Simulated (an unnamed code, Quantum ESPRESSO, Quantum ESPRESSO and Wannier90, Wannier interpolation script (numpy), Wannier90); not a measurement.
# Berry curvature and Hall response of Fe

Wanted: a Wannier model of Fe with spin–orbit coupling, checked against the run, and its Hall response.

Calculated with Quantum ESPRESSO and Wannier90; PBE, plane waves, spinors with spin–orbit coupling; Wannier interpolation.

**What experiment says.** Anomalous Hall conductivity: 1032 S/cm (counted along the magnetisation); bulk iron, as quoted in X. Wang, D. Vanderbilt, J. R. Yates and I. Souza, arXiv:0708.0858 (2007), Table II.

## 1. The structure

Symmetry: Im-3m, No. 229, cubic system. The conventional cell has a = 2.840 Å, b = 2.840 Å, c = 2.840 Å, α = 90.00°, β = 90.00°, γ = 90.00°. Nearest to Fe lie 8 Fe at 2.46 Å.

The cell is taken from the Crystallography Open Database. 

## 2. Self-consistent run

Without spin–orbit coupling the anomalous Hall conductivity of a collinear magnet vanishes, so the run uses two-component states. It also sets the energy scale for the windows of the Wannier step. With the coupling on, the direction of the moments lowers the symmetry and decides which components may be finite.

Starting order: parallel moments, majority spin along (0.00, 0.00, 1.00).

File scf.in:

```
&control
  calculation = 'scf', prefix = 'w', outdir = './tmp', pseudo_dir = './pseudo'
/
&system
  ibrav = 0, nat = 1, ntyp = 1
  ecutwfc = 77
  occupations = 'smearing', smearing = 'fd', degauss = 0.003675
  nbnd = 29
  noncolin = .true., lspinorb = .true.
  starting_magnetization(1) = 0.262, angle1(1) = 0.0000, angle2(1) = 0.0000
/
&electrons
  conv_thr = 1e-09, mixing_beta = 0.4, mixing_mode = 'plain', electron_maxstep = 100
/
CELL_PARAMETERS angstrom
 -1.42016333 1.42016333 1.42016333
 1.42016333 -1.42016333 1.42016333
 1.42016333 1.42016333 -1.42016333
ATOMIC_SPECIES
 Fe 1.0 Fe.upf
ATOMIC_POSITIONS crystal
 Fe 0.00000000 0.00000000 0.00000000
K_POINTS automatic
 10 10 10 0 0 0
```

Run with:

```sh
$ OMP_NUM_THREADS=1 mpirun -n 16 pw.x -nk 8 -in scf.in > scf.out
```

The log of the run:

```text
[excerpt: banner, timings and solver notes left out]
Program PWSCF v.7.5 starts
     bravais-lattice index     =            0
     lattice parameter (alat)  =       4.6483  a.u.
     unit-cell volume          =      77.3164 (a.u.)^3
     number of atoms/cell      =            1
     number of atomic types    =            1
     number of electrons       =        16.00
     number of Kohn-Sham states=           29
     kinetic-energy cutoff     =      77.0000  Ry
     charge density cutoff     =     308.0000  Ry
     scf convergence threshold =      1.0E-09
     mixing beta               =       0.4000
     number of iterations used =            8  plain     mixing
     Exchange-correlation= PBE
                           (   1   4   3   4   0   0   0)
     Noncollinear calculation with spin-orbit
     celldm(1)=   4.648339  celldm(2)=   0.000000  celldm(3)=   0.000000
     celldm(4)=   0.000000  celldm(5)=   0.000000  celldm(6)=   0.000000
     crystal axes: (cart. coord. in units of alat)
               a(1) = (  -0.577350   0.577350   0.577350 )
               a(2) = (   0.577350  -0.577350   0.577350 )
               a(3) = (   0.577350   0.577350  -0.577350 )
     reciprocal axes: (cart. coord. in units 2 pi/alat)
               b(1) = ( -0.000000  0.866025  0.866025 )
               b(2) = (  0.866025 -0.000000  0.866025 )
               b(3) = (  0.866025  0.866025  0.000000 )
     PseudoPot. # 1 for Fe read from file:
     ./pseudo/Fe.upf
     Pseudo is Norm-conserving + core correction, Zval = 16.0
     Generated using ONCVPSP code by D. R. Hamann
     atomic species   valence    mass     pseudopotential
     Fe               16.00     1.00000     Fe( 1.00)
     16 Sym. Ops., with inversion, found
   Cartesian axes
     site n.     atom                  positions (alat units)
         1        Fe     tau(   1) = (   0.0000000   0.0000000   0.0000000  )
     number of k points=   102  Fermi-Dirac smearing, width (Ry)=  0.0037
     Number of k-points >= 100: set verbosity='high' to print them.
     Dense  grid:     7011 G-vectors     FFT dimensions: (  25,  25,  25)
     Estimated max dynamical RAM per process >      17.28 MB
     Estimated total dynamical RAM >     228.58 MB
     Generating pointlists ...
     new r_m :   0.4125 (alat units)  1.9174 (a.u.) for type    1
     Initial potential from superposition of free atoms
     starting charge      15.9996, renormalised to      16.0000
 ==============================================================================
[... cut ...]
     iteration # 12     ecut=    77.00 Ry     beta= 0.40
     total energy              =    -250.64259177 Ry
     estimated scf accuracy    <       0.00000007 Ry
     total magnetization       =    -0.00    -0.00     2.17 Bohr mag/cell
     absolute magnetization    =     2.33 Bohr mag/cell
     iteration # 13     ecut=    77.00 Ry     beta= 0.40
     total energy              =    -250.64259181 Ry
     estimated scf accuracy    <          4.0E-09 Ry
     total magnetization       =    -0.00    -0.00     2.17 Bohr mag/cell
     absolute magnetization    =     2.33 Bohr mag/cell
     iteration # 14     ecut=    77.00 Ry     beta= 0.40
 ==============================================================================
     atom number    1 relative position :    0.0000   0.0000   0.0000
     charge :    14.393819  (integrated on a sphere of radius 0.412)
     magnetization :         -0.000000   -0.000000    2.241824
     magnetization/charge:   -0.000000   -0.000000    0.155749
     polar coord.: r, theta, phi [deg] :     2.241824    0.000000  360.000000
 ==============================================================================
     End of self-consistent calculation
     Number of k-points >= 100: set verbosity='high' to print the bands.
     the Fermi energy is    18.3379 ev
!    total energy              =    -250.64259182 Ry
     estimated scf accuracy    <          7.4E-11 Ry
     smearing contrib. (-TS)   =      -0.00058479 Ry
     internal energy E=F+TS    =    -250.64200703 Ry
     The total energy is F=E-TS. E is the sum of the following terms:
     one-electron contribution =    -102.96547588 Ry
     hartree contribution      =      61.44827582 Ry
     xc contribution           =     -35.55158561 Ry
     ewald contribution        =    -173.57322136 Ry
     total magnetization       =    -0.00    -0.00     2.17 Bohr mag/cell
     absolute magnetization    =     2.33 Bohr mag/cell
     convergence has been achieved in  14 iterations
     XML data file, charge density, pseudopotentials, collected wavefunctions
     Called by init_run:
     Called by electrons:
     Called by c_bands:
     Called by *egterg:
     Called by h_psi:
                                        0.00s GPU  (     636 calls)
     General routines
     Parallel routines
=------------------------------------------------------------------------------=
   JOB DONE.
=------------------------------------------------------------------------------=
=------------------------------------------------------------------------------=
   JOB DONE.
=------------------------------------------------------------------------------=
```

It took 16 s on 16 MPI ranks of Arm Neoverse N1, shared host.

Read from the output:

| Item | Value |
| --- | --- |
| Fermi energy | 18.34 eV |
| magnetization | 0, 0, 2.17 μB |
| absolute magnetization | 2.33 μB |

Spin moment in the sphere by atom:

| atom | x (μB) | y (μB) | z (μB) | size |
| --- | --- | --- | --- | --- |
| Fe1 | 0.00 | 0.00 | 2.24 | 2.24 |

The run ends ferromagnetic, in the typed pattern.

## 3. States along a path

A path that lies mostly off the mesh serves as the test of the interpolation.

File bands.in:

```
&control
  calculation = 'bands', prefix = 'w', outdir = './tmp', pseudo_dir = './pseudo', verbosity = 'low'
/
&system
  ibrav = 0, nat = 1, ntyp = 1
  ecutwfc = 77
  occupations = 'smearing', smearing = 'fd', degauss = 0.003675
  nbnd = 29
  noncolin = .true., lspinorb = .true.
  starting_magnetization(1) = 0.262, angle1(1) = 0.0000, angle2(1) = 0.0000
/
&electrons
  conv_thr = 1e-09, mixing_beta = 0.4, mixing_mode = 'plain', electron_maxstep = 100, diago_full_acc = .true.
/
CELL_PARAMETERS angstrom
 -1.42016333 1.42016333 1.42016333
 1.42016333 -1.42016333 1.42016333
 1.42016333 1.42016333 -1.42016333
ATOMIC_SPECIES
 Fe 1.0 Fe.upf
ATOMIC_POSITIONS crystal
 Fe 0.00000000 0.00000000 0.00000000
K_POINTS crystal_b
6
 0.00000000 0.00000000 0.00000000 10
 0.50000000 -0.50000000 0.50000000 10
 0.00000000 -0.00000000 0.50000000 10
 0.00000000 0.00000000 0.00000000 10
 0.25000000 0.25000000 0.25000000 10
 0.50000000 -0.50000000 0.50000000 10
```

Run with:

```sh
$ OMP_NUM_THREADS=1 mpirun -n 16 pw.x -nk 8 -in bands.in > bands.out
```

The log of the run:

```text
[excerpt: banner, timings and solver notes left out]
[banner, memory and clock lines left out]
     bravais-lattice index     =            0
     lattice parameter (alat)  =       4.6483  a.u.
     unit-cell volume          =      77.3164 (a.u.)^3
     number of atoms/cell      =            1
     number of atomic types    =            1
     number of electrons       =        16.00
     number of Kohn-Sham states=           29
     kinetic-energy cutoff     =      77.0000  Ry
     charge density cutoff     =     308.0000  Ry
     Exchange-correlation= PBE
[...]
20.7332  20.7706  27.8208  27.9036  28.0972  28.2191  28.2489  28.4160
    34.3700  34.3764  35.3735  35.3783  39.4396
          k = 0.0000 0.8660 0.0000 (   856 PWs)   bands (ev):
   -69.5078 -67.0150 -36.4852 -36.0438 -35.3110 -33.5166 -33.0737 -32.7239
    13.4884  13.4886  15.4383  15.4389  18.3980  18.4329  18.4677  20.7679
    20.8039  20.8392  28.0430  28.0881  28.2729  28.3447  28.3889  28.4234
    33.8906  33.8910  35.0048  35.0050  38.9659
     XML data file, pseudopotentials, collected wavefunctions
                                        0.00s GPU  (     408 calls)
                                        0.00s GPU  (     408 calls)
```

Wall time 5.3 s (16 MPI ranks); 77 s of CPU time.

## 4. States on the Wannier mesh

This interface needs every point of a uniform mesh, without symmetry, and many empty states for the outer window.

File nscf.in:

```
&control
  calculation = 'nscf', prefix = 'w', outdir = './tmp', pseudo_dir = './pseudo', verbosity = 'low'
/
&system
  ibrav = 0, nat = 1, ntyp = 1
  ecutwfc = 77
  occupations = 'smearing', smearing = 'fd', degauss = 0.003675
  nbnd = 46
  noncolin = .true., lspinorb = .true.
  starting_magnetization(1) = 0.262, angle1(1) = 0.0000, angle2(1) = 0.0000
  nosym = .true., noinv = .true.
/
&electrons
  conv_thr = 1e-09, mixing_beta = 0.4, mixing_mode = 'plain', electron_maxstep = 100, diago_full_acc = .true.
/
CELL_PARAMETERS angstrom
 -1.42016333 1.42016333 1.42016333
 1.42016333 -1.42016333 1.42016333
 1.42016333 1.42016333 -1.42016333
ATOMIC_SPECIES
 Fe 1.0 Fe.upf
ATOMIC_POSITIONS crystal
 Fe 0.00000000 0.00000000 0.00000000
K_POINTS crystal
343
 0.0000000000 0.0000000000 0.0000000000 0.00291545
 0.0000000000 0.0000000000 0.1428571429 0.00291545
 0.0000000000 0.0000000000 0.2857142857 0.00291545
 ... (the rest of the uniform mesh)
```

Run with:

```sh
$ OMP_NUM_THREADS=1 mpirun -n 16 pw.x -nk 8 -in nscf.in > nscf.out
```

The log of the run:

```text
[excerpt: banner, timings and solver notes left out]
[banner, memory and clock lines left out]
     bravais-lattice index     =            0
     lattice parameter (alat)  =       4.6483  a.u.
     unit-cell volume          =      77.3164 (a.u.)^3
     number of atoms/cell      =            1
     number of atomic types    =            1
     number of electrons       =        16.00
     number of Kohn-Sham states=           46
     kinetic-energy cutoff     =      77.0000  Ry
     charge density cutoff     =     308.0000  Ry
[...]
new r_m :   0.4125 (alat units)  1.9174 (a.u.) for type    1
     The potential is recalculated from file :
     ./tmp/w.save/charge-density
     Starting wfcs are   20 randomized atomic wfcs +   26 random wfcs
     Band Structure Calculation
     End of band structure calculation
     Number of k-points >= 100: set verbosity='high' to print the bands.
     the Fermi energy is    18.3928 ev
     (compare with:    18.3379 eV, computed in scf)
     XML data file, pseudopotentials, collected wavefunctions
                                        0.00s GPU  (    1315 calls)
                                        0.00s GPU  (    1315 calls)
```

The job ended after 38 s (16 MPI ranks).

## 5. Overlaps, projections and spin matrices

Overlaps between neighbouring points give spreads and the position operator; the spin matrices serve the spin current.

File pw2wan.in:

```
&inputpp
  outdir = './tmp', prefix = 'w', seedname = 'w'
  write_mmn = .true., write_amn = .true., write_spn = .true., spn_formatted = .true., write_uHu = .true.
/
```

Run with:

```sh
$ OMP_NUM_THREADS=1 mpirun -n 16 pw2wannier90.x -in pw2wan.in > pw2wannier90.out
```

The log of the run:

```text
[excerpt: banner, timings and solver notes left out]
[banner, memory and clock lines left out]
     Reading nscf_save data
     ./tmp/w.save/
     IMPORTANT: XC functional enforced from input :
     Exchange-correlation= PBE
                           (   1   4   3   4   0   0   0)
     Any further DFT definition will be discarded
     Please, verify this is what you really want
     Reading collected, re-writing distributed wavefunctions
      Spin CASE ( non-collinear )
  Wannier mode is: standalone
  -----------------
  *** Reading nnkp
  -----------------
[...]
0.000000    0.000000    0.000000  0  1  1    1.000000
    0.000000    0.000000    0.000000  1  1  1    1.000000
[... cut ...]
  MMN calculated
  ------------------
  *** Compute  Spin
  ------------------
  Number of local k points =      343
     341     342     343
  SPIN calculated
  ----------------
  *** Compute Orb
  ----------------
  *** Compute  uHu
  Number of local k points =      343
     341     342     343
  uHu calculated
  *** SHC terms are not computed
  ----------------
  *** Write bands
  ----------------
  *** Plot info is not printed
  *** Parity info is not printed
  ------------
  *** Stop pp
  ------------
     Internal routines:
     Internal routines:
```

Elapsed: 70 s, on 16 MPI ranks.

## 6. Wannier90

The subspace is chosen for smoothness across the zone with the frozen states kept; with no localisation steps the functions are the projections of the trial orbitals on that subspace.

File w.win:

```
num_wann = 18
num_bands = 38
exclude_bands = 1-8
dis_win_max = 70.02
dis_froz_max = 21.34
dis_num_iter = 100
dis_conv_tol = 1e-7
dis_mix_ratio = 0.8
num_iter = 0
conv_tol = 1e-6
conv_window = 4
num_print_cycles = 50
guiding_centres = true
spinors = true
spn_formatted = true
write_u_matrices = true
begin projections
f=0.000000,0.000000,0.000000:s;p;d
end projections
begin unit_cell_cart
ang
 -1.42016333 1.42016333 1.42016333
 1.42016333 -1.42016333 1.42016333
 1.42016333 1.42016333 -1.42016333
end unit_cell_cart
begin atoms_frac
Fe 0.00000000 0.00000000 0.00000000
end atoms_frac
mp_grid = 7 7 7
begin kpoints
 0.0000000000 0.0000000000 0.0000000000
 0.0000000000 0.0000000000 0.1428571429
 0.0000000000 0.0000000000 0.2857142857
 ... (the rest of the uniform mesh)
end kpoints
```

Run with:

```sh
$ OMP_NUM_THREADS=1 mpirun -n 16 wannier90.x w > wannier90.out
```

The log of the run:

```text
[excerpt: banners, tables of k-points and intermediate centres left out]
                                    SYSTEM
                                    ------
                              Lattice Vectors (Ang)
                    a_1    -1.420163   1.420163   1.420163
                    a_2     1.420163  -1.420163   1.420163
                    a_3     1.420163   1.420163  -1.420163
                   Unit Cell Volume:      11.45710  (Ang^3)
                        Reciprocal-Space Vectors (Ang^-1)
                    b_1     0.000000   2.212135   2.212135
                    b_2     2.212135   0.000000   2.212135
                    b_3     2.212135   2.212135   0.000000
 *----------------------------------------------------------------------------*
 |   Site       Fractional Coordinate          Cartesian Coordinate (Ang)     |
 +----------------------------------------------------------------------------+
 | fe   1   0.00000   0.00000   0.00000   |    0.00000   0.00000   0.00000    |
 *----------------------------------------------------------------------------*
                                ------------
                                K-POINT GRID
                                ------------
             Grid size =  7 x  7 x  7      Total points =  343
 *---------------------------------- MAIN ------------------------------------*
 |  Number of Wannier Functions               :                18             |
 |  Number of Objective Wannier Functions     :                18             |
 |  Number of input Bloch states              :                38             |
 |  Output verbosity (1=low, 5=high)          :                 1             |
[... cut ...]
 |  Iter     Omega_I(i-1)      Omega_I(i)      Delta (frac.)    Time   |<-- DIS
 +---------------------------------------------------------------------+<-- DIS
[... further iterations ...]
             <<<      Delta < 1.000E-07  over  3 iterations     >>>
             <<< Disentanglement convergence criteria satisfied >>>
        Final Omega_I     9.91614854 (Ang^2)
 +----------------------------------------------------------------------------+
 Writing checkpoint file w.chk... done
 *------------------------------- WANNIERISE ---------------------------------*
[... further iterations ...]
 | Iter  Delta Spread     RMS Gradient      Spread (Ang^2)  |<-- CONV
 +--------------------------------------------------------------------+<-- CONV
 Initial State
      0     0.181E+02     0.0000000000       18.1005102925  <-- CONV
 Final State
  WF centre and spread    1  (  0.000000, -0.000000,  0.000000 )     1.60526903
  WF centre and spread    2  ( -0.000000,  0.000000, -0.000000 )     1.64049531
  WF centre and spread    3  (  0.000000, -0.000000,  0.000000 )     1.56059550
  WF centre and spread    4  ( -0.000000,  0.000000, -0.000000 )     1.59184971
  WF centre and spread    5  ( -0.000000, -0.000000, -0.000000 )     1.56060219
  WF centre and spread    6  (  0.000000, -0.000000, -0.000000 )     1.59185705
  WF centre and spread    7  (  0.000000, -0.000000, -0.000000 )     1.56060219
  WF centre and spread    8  ( -0.000000, -0.000000, -0.000000 )     1.59185705
  WF centre and spread    9  ( -0.000000, -0.000000,  0.000000 )     0.51531680
  WF centre and spread   10  (  0.000000, -0.000000, -0.000000 )     0.57643687
  WF centre and spread   11  (  0.000000,  0.000000, -0.000000 )     0.52175247
  WF centre and spread   12  ( -0.000000,  0.000000, -0.000000 )     0.54953351
  WF centre and spread   13  ( -0.000000,  0.000000, -0.000000 )     0.52175247
  WF centre and spread   14  (  0.000000,  0.000000,  0.000000 )     0.54953351
  WF centre and spread   15  ( -0.000000, -0.000000, -0.000000 )     0.51532202
  WF centre and spread   16  (  0.000000, -0.000000, -0.000000 )     0.57644245
  WF centre and spread   17  (  0.000000, -0.000000,  0.000000 )     0.52176008
  WF centre and spread   18  ( -0.000000, -0.000000, -0.000000 )     0.54953209
  Sum of centres and spreads ( -0.000000, -0.000000,  0.000000 )    18.10051029
         Spreads (Ang^2)       Omega I      =     9.916148539
        ================       Omega D      =     0.000009662
                               Omega OD     =     8.184352092
    Final Spread (Ang^2)       Omega Total  =    18.100510293
 Writing checkpoint file w.chk... done
 *---------------------------------------------------------------------------*
 |                               PLOTTING                                    |
 *---------------------------------------------------------------------------*
 All done: wannier90 exiting
```

This step gave:

| Quantity | Value |
| --- | --- |
| gauge-invariant spread | 9.916 Å² |
| diagonal spread | 9.66e-6 Å² |
| off-diagonal spread | 8.184 Å² |
| total spread | 18.10 Å² |

[end of part 1 of 3]

[Logs and program files are shortened in this print: banners, set-up blocks, solver, clock and traceback lines can be left out without a mark of their own.]

[Logs are printed without paths, hosts, clocks, repeated set-up lines and the standing remarks that a program may print on its own settings, such as how far it seeks lower states.]

[Hosts, paths, dates, database ids (printed as entryN), source tags and the programs' standing remarks are cut or masked in the printed files.]

[Where a cell is said to come from a database of computed structures, the database is the Materials Project.]

[Lattice constants of own cells that a recipe calls measured were typed without a cited source.]
